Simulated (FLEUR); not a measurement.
# Anisotropy and exchange couplings of Li2MnO2 with FLEUR, part 2 of 2

Aim: the anisotropy and exchange couplings of Li2MnO2 from single passes in the potential of one collinear state.

FLEUR MaX-R8.1; PBE; all-electron FLAPW, Dirac cores, scalar-relativistic bands.

So far. Step 2 (Reference state): After 18 cycles the largest moment stands at 4.51 μB.

### Step 3. Energy against the direction of the moments

Level of this step: PBE; all-electron FLAPW, Dirac cores, scalar-relativistic bands with spin-orbit coupling, force theorem (FLEUR).

Anisotropy is a small difference, so it is taken from sums over occupied states at a frozen potential, where most errors cancel.

One pass with spin–orbit coupling for each direction, from the saved density. Inversion lets half of the mesh serve, which the program's warning doesn't know. The k list mae (kpts.xml, not shown) is a Γ-centred 11×11×6 mesh.

The input, inp.xml:

```
<?xml version="1.0" encoding="UTF-8" standalone="no"?>
<fleurInput fleurInputVersion="0.39">
   <comment>
      Li2MnO2
   </comment>
   <calculationSetup>
      <cutoffs Kmax="3.6" Gmax="10.8" GmaxXC="10.8" numbands="149"/>
      <scfLoop itmax="1" minDistance="0.00002" maxIterBroyd="15" imix="Anderson" alpha="0.05" precondParam="0.0" spinf="2.0" sdNocoIR="T"/>
      <coreElectrons ctail="F" frcor="F" kcrel="0" coretail_lmax="0"/>
      <xcFunctional name="pbe" relativisticCorrections="F"/>
      <magnetism jspins="2" l_noco="F" l_ss="F">
         <qss>0.0 0.0 0.0</qss>
         <mtNocoParams l_mperp="F" l_mtNocoPot="F" l_relaxSQA="F" mag_mixing_scheme="0" mix_RelaxWeightOffD="1.0" l_constrained="F" mix_constr="1.0"/>
         <sourceFreeMag l_sourceFree="F" l_scaleMag="F" mag_scale="1.0"/>
      </magnetism>
      <soc l_soc="T" theta="0.0" phi="0.0" spav="F"/>
      <expertModes spex="0" secvar="F"/>
      <geometryOptimization l_f="F" forcealpha="1.0" forcemix="BFGS" epsdisp="0.00001" epsforce="0.00001"/>
      <ldaU l_linMix="F" mixParam="0.05" spinf="1.0"/>
   </calculationSetup>
   <cell>
      <bzIntegration valenceElectrons="29.0" mode="hist" fermiSmearingEnergy="0.0055124">
         <kPointListSelection listName="mae"/>
         <xi:include xmlns:xi="http://www.w3.org/2001/XInclude" href="kpts.xml"> </xi:include>
      </bzIntegration>
      <xi:include xmlns:xi="http://www.w3.org/2001/XInclude" href="sym.xml"> </xi:include>
      <bulkLattice scale="1.0">
         <bravaisMatrix>
            <row-1>    6.0376749681158968     0.0000000000000000     0.0000000000000000</row-1>
            <row-2>   -3.0188374840484995     5.2287799021818779     0.0000000000000000</row-2>
            <row-3>    0.0000000000000000     0.0000000000000000    10.0212176387538001</row-3>
         </bravaisMatrix>
      </bulkLattice>
   </cell>
   <atomSpecies>
      <species name="Lithium (Li)" element="Li" atomicNumber="3">
         <mtSphere radius="1.76" gridPoints="583" logIncrement="0.017"/>
         <atomicCutoffs lmax="6" lnonsphr="4"/>
         <electronConfig flipSpins="F">
            <coreConfig>(1s1/2)</coreConfig>
            <valenceConfig>(2s1/2)</valenceConfig>
            <stateOccupation state="(2s1/2)" spinUp="0.500000" spinDown="0.500000"/>
         </electronConfig>
         <energyParameters s="2" p="2" d="3" f="4"/>
      </species>
      <species name="Manganese 4.501" element="Mn" atomicNumber="25">
         <mtSphere radius="2.42" gridPoints="801" logIncrement="0.015"/>
         <atomicCutoffs lmax="10" lnonsphr="8"/>
         <electronConfig flipSpins="F">
            <coreConfig>(1s1/2) (2s1/2) (2p1/2) (2p3/2)</coreConfig>
            <valenceConfig>(3s1/2) (3p1/2) (3p3/2) (4s1/2) (3d3/2) (3d5/2)</valenceConfig>
            <stateOccupation state="(3d3/2)" spinUp="1.7505" spinDown="0.2495"/>
            <stateOccupation state="(3d5/2)" spinUp="3.0" spinDown="0.0"/>
         </electronConfig>
         <energyParameters s="4" p="4" d="3" f="4"/>
         <lo type="SCLO" l="0" n="3" eDeriv="0"/>
         <lo type="SCLO" l="1" n="3" eDeriv="0"/>
      </species>
      <species name="Oxygen (O)" element="O" atomicNumber="8">
         <mtSphere radius="1.76" gridPoints="583" logIncrement="0.018"/>
         <atomicCutoffs lmax="6" lnonsphr="4"/>
         <electronConfig flipSpins="F">
            <coreConfig>(1s1/2)</coreConfig>
            <valenceConfig>(2s1/2) (2p1/2) (2p3/2)</valenceConfig>
            <stateOccupation state="(2p1/2)" spinUp="0.666667" spinDown="0.666667"/>
            <stateOccupation state="(2p3/2)" spinUp="1.333333" spinDown="1.333333"/>
         </electronConfig>
         <energyParameters s="2" p="2" d="3" f="4"/>
      </species>
   </atomSpecies>
   <atomGroups>
      <atomGroup species="Lithium (Li)">
         <relPos label="                   1">-1.000/3.000 1.000/3.000 .3910000000</relPos>
         <force calculate="T" relaxXYZ="TTT"/>
         <nocoParams  alpha="0.0" beta="0.0"/>
      </atomGroup>
      <atomGroup species="Lithium (Li)">
         <relPos label="                   2">1.000/3.000 -1.000/3.000 -.3910000000</relPos>
         <force calculate="T" relaxXYZ="TTT"/>
         <nocoParams  alpha="0.0" beta="0.0"/>
      </atomGroup>
      <atomGroup species="Manganese 4.501">
         <relPos label="                   3">.0000000000 .0000000000 .0000000000</relPos>
         <force calculate="T" relaxXYZ="TTT"/>
         <nocoParams  alpha="0.0" beta="0.0"/>
      </atomGroup>
      <atomGroup species="Oxygen (O)">
         <relPos label="                   4">1.000/3.000 -1.000/3.000 .2490000000</relPos>
         <force calculate="T" relaxXYZ="TTT"/>
         <nocoParams  alpha="0.0" beta="0.0"/>
      </atomGroup>
      <atomGroup species="Oxygen (O)">
         <relPos label="                   5">-1.000/3.000 1.000/3.000 -.2490000000</relPos>
         <force calculate="T" relaxXYZ="TTT"/>
         <nocoParams  alpha="0.0" beta="0.0"/>
      </atomGroup>
   </atomGroups>
   <output dos="F" band="F" slice="F">
      <bandDOS minEnergy="-.5*Htr" maxEnergy="0.5*Htr" sigma="0.015" storeEVData="T"/>
      <plotting iplot="0" polar="F">
         <plot TwoD="T" vec1="  1.0  0.0  0.0" vec2="  0.0  1.0  0.0" vec3="  0.0  0.0  1.0" zero="  0.0  0.0  0.0" file="plot"/>
      </plotting>
      <moessbauerParams electricFieldGradient="F" isomerShift="F" coreHyperfine="F" valenceHyperfine="F"/>
   </output>
   <forceTheorem>
      <MAE theta="0.0 1.5707963 1.5707963 0.7853982" phi="0.0 0.0 0.5235988 0.0"/>
   </forceTheorem>
</fleurInput>
```

Run with:

```console
$ OMP_NUM_THREADS=1 mpirun -n 4 fleur_MPI -warn_only > fleur.log
```

What it wrote:

```text
[banner, memory and clock lines left out]
Welcome to FLEUR        (www.flapw.de)
      MaX-Release 8.1          (www.max-centre.eu)
************FLEUR-Warning*****************
Error message: k-point set is not compatible to missing time-reversal symmetry in calculation.
Error occurred in subroutine: gen_bz
Error from PE:0/4
Other PEs with error messages:
     1-k-point set is not compatible to missing time-reversal symmetry in calculation.
*****************************************
************FLEUR-Warning*****************
Error message: k-point set is not compatible to missing time-reversal symmetry in calculation.
Error occurred in subroutine: gen_bz
Error from PE:1/4
*****************************************

 ========== k-point set info ==========
 Selected k-point list: mae
 k-point list type: mesh
 0 x 0 x 0
 Number of k points: 364

 [... set-up left out ...]
 ********************************************************************
 Run finished successfully
 Stop message:
   Forcetheorem MAE
 ********************************************************************

--- out.xml (force theorem) ---
<Forcetheorem_MAE Angles="4" units="Htr">
            <Angle theta="0.0000000" phi="0.0000000" ev-sum="-15.569785956"/>
            <Angle theta="1.5707963" phi="0.0000000" ev-sum="-15.569785387"/>
            <Angle theta="1.5707963" phi="0.5235988" ev-sum="-15.569785387"/>
            <Angle theta="0.7853982" phi="0.0000000" ev-sum="-15.569785671"/>
         </Forcetheorem_MAE>
```

The job ended after 2 min (4 MPI ranks of Arm Neoverse V2, shared host; peak memory 1.5 GiB; 8.2 min of CPU time).

Anisotropy energies, by row:

```csv
axis,x,y,z,band energy less the first axis' (meV a cell)
[001],0,0,1,0
[100],1,0,0,0.01548
[210],0.866,0.5,0,0.01548
45 degrees from [001] toward [100],0.7071,0,0.7071,0.007755
```

Indices are those of the standard conventional cell; x, y, z give the same directions in the axes of the input.

### Step 4. Cone spirals

A narrow cone is a small rotation, for which the force theorem holds; spirals of any q fit in this cell.

All spins tilt by 20° and precess with wavevector q. The points are the irreducible ones of a 4×4×2 mesh. The k list spirals (kpts.xml, not shown) is a Γ-centred 8×8×4 mesh.

inp.xml, as its differences from that of step 3:

```diff
@@ -6,3 +6,3 @@
    <calculationSetup>
-      <cutoffs Kmax="3.6" Gmax="10.8" GmaxXC="10.8" numbands="149"/>
+      <cutoffs Kmax="3.6" Gmax="10.8" GmaxXC="10.8" numbands="0"/>
       <scfLoop itmax="1" minDistance="0.00002" maxIterBroyd="15" imix="Anderson" alpha="0.05" precondParam="0.0" spinf="2.0" sdNocoIR="T"/>
@@ -10,3 +10,3 @@
       <xcFunctional name="pbe" relativisticCorrections="F"/>
-      <magnetism jspins="2" l_noco="F" l_ss="F">
+      <magnetism jspins="2" l_noco="T" l_ss="T">
          <qss>0.0 0.0 0.0</qss>
@@ -15,3 +15,3 @@
       </magnetism>
-      <soc l_soc="T" theta="0.0" phi="0.0" spav="F"/>
+      <soc l_soc="F" theta="0.0" phi="0.0" spav="F"/>
       <expertModes spex="0" secvar="F"/>
@@ -22,3 +22,3 @@
       <bzIntegration valenceElectrons="29.0" mode="hist" fermiSmearingEnergy="0.0055124">
-         <kPointListSelection listName="mae"/>
+         <kPointListSelection listName="spirals"/>
          <xi:include xmlns:xi="http://www.w3.org/2001/XInclude" href="kpts.xml"> </xi:include>
@@ -74,3 +74,3 @@
          <force calculate="T" relaxXYZ="TTT"/>
-         <nocoParams  alpha="0.0" beta="0.0"/>
+         <nocoParams  alpha="0.0" beta="0.3490659"/>
       </atomGroup>
@@ -79,3 +79,3 @@
          <force calculate="T" relaxXYZ="TTT"/>
-         <nocoParams  alpha="0.0" beta="0.0"/>
+         <nocoParams  alpha="0.0" beta="0.3490659"/>
       </atomGroup>
@@ -84,3 +84,3 @@
          <force calculate="T" relaxXYZ="TTT"/>
-         <nocoParams  alpha="0.0" beta="0.0"/>
+         <nocoParams  alpha="0.0" beta="0.3490659"/>
       </atomGroup>
@@ -89,3 +89,3 @@
          <force calculate="T" relaxXYZ="TTT"/>
-         <nocoParams  alpha="0.0" beta="0.0"/>
+         <nocoParams  alpha="0.0" beta="0.3490659"/>
       </atomGroup>
@@ -94,3 +94,3 @@
          <force calculate="T" relaxXYZ="TTT"/>
-         <nocoParams  alpha="0.0" beta="0.0"/>
+         <nocoParams  alpha="0.0" beta="0.3490659"/>
       </atomGroup>
@@ -105,3 +105,12 @@
    <forceTheorem>
-      <MAE theta="0.0 1.5707963 1.5707963 0.7853982" phi="0.0 0.0 0.5235988 0.0"/>
+      <spinSpiralDispersion>
+         <q>0.00000000 0.00000000 0.00000000</q>
+         <q>0.00000000 0.00000000 0.50000000</q>
+         <q>0.00000000 0.25000000 0.00000000</q>
+         <q>0.00000000 0.25000000 0.50000000</q>
+         <q>0.00000000 0.50000000 0.00000000</q>
+         <q>0.00000000 0.50000000 0.50000000</q>
+         <q>0.25000000 0.25000000 0.00000000</q>
+         <q>0.25000000 0.25000000 0.50000000</q>
+      </spinSpiralDispersion>
    </forceTheorem>
```

What it wrote:

```text
[banner, memory and clock lines left out]
Welcome to FLEUR        (www.flapw.de)
      MaX-Release 8.1          (www.max-centre.eu)
 qss = 0 ; not a spin-spiral!
************FLEUR-Warning*****************
Error message: Noco should be used only with LDA
Hint: GGA calculations and l_noco=T can be very error prone due.
Error from PE:0/4
*****************************************

 ========== k-point set info ==========
 Selected k-point list: spirals
 k-point list type: mesh
 0 x 0 x 0
 Number of k points: 256

 [... set-up left out ...]
 ********************************************************************
 Run finished successfully
 Stop message:
   Forcetheorem:SpinSpiralDispersion
 ********************************************************************

--- out.xml (force theorem) ---
<Forcetheorem_SSDISP qvectors="8" units="Htr">
            <Entry q="1" ev-sum="-15.5690391"/>
            <Entry q="2" ev-sum="-15.5690169"/>
            <Entry q="3" ev-sum="-15.5691591"/>
            <Entry q="4" ev-sum="-15.5691396"/>
            <Entry q="5" ev-sum="-15.5692321"/>
            <Entry q="6" ev-sum="-15.5692533"/>
            <Entry q="7" ev-sum="-15.5692493"/>
            <Entry q="8" ev-sum="-15.5692406"/>
         </Forcetheorem_SSDISP>
```

Wall time 2 min (4 MPI ranks); peak memory 0.76 GiB.

Spiral energies, by row:

```csv
q1,q2,q3,band energy less that at q = 0 (meV a cell)
0,0,0,0
0,0,0.5,0.6041
0,0.25,0,-3.265
0,0.25,0.5,-2.735
0,0.5,0,-5.252
0,0.5,0.5,-5.829
0.25,0.25,0,-5.72
0.25,0.25,0.5,-5.483
```

### Step 5. Outcome

```
reference state, unstable against spirals    : ferromagnetic
largest sphere moment                        : 4.51 μB
easy direction of those tried                : not resolved
energy along [100] less [001], force theorem : 0.0155 meV a primitive cell
```

**Reading.** The lowest directions differ by less than these runs resolve; shape anisotropy is not included. It belongs to the typed state, which is not the lowest. The q mesh is too coarse to tell pairs from their periodic images, so no couplings or temperatures are given. The state was typed, and no other order was converged beside it, so it need not be the ground state. With a GGA the program warns that turned spins are meant for the LDA, so these energies are in some doubt. Core electrons leak out of the spheres (0.041 e), which costs some accuracy.

[Logs and program files are shortened in this print: banners, set-up blocks, solver, clock and traceback lines can be left out without a mark of their own.]

[Logs are printed without paths, hosts, clocks, repeated set-up lines and the standing remarks that a program may print on its own settings, such as how far it seeks lower states.]

[Hosts, paths, dates, database ids (printed as entryN), source tags and the programs' standing remarks are cut or masked in the printed files.]

[Where a cell is said to come from a database of computed structures, the database is the Materials Project.]
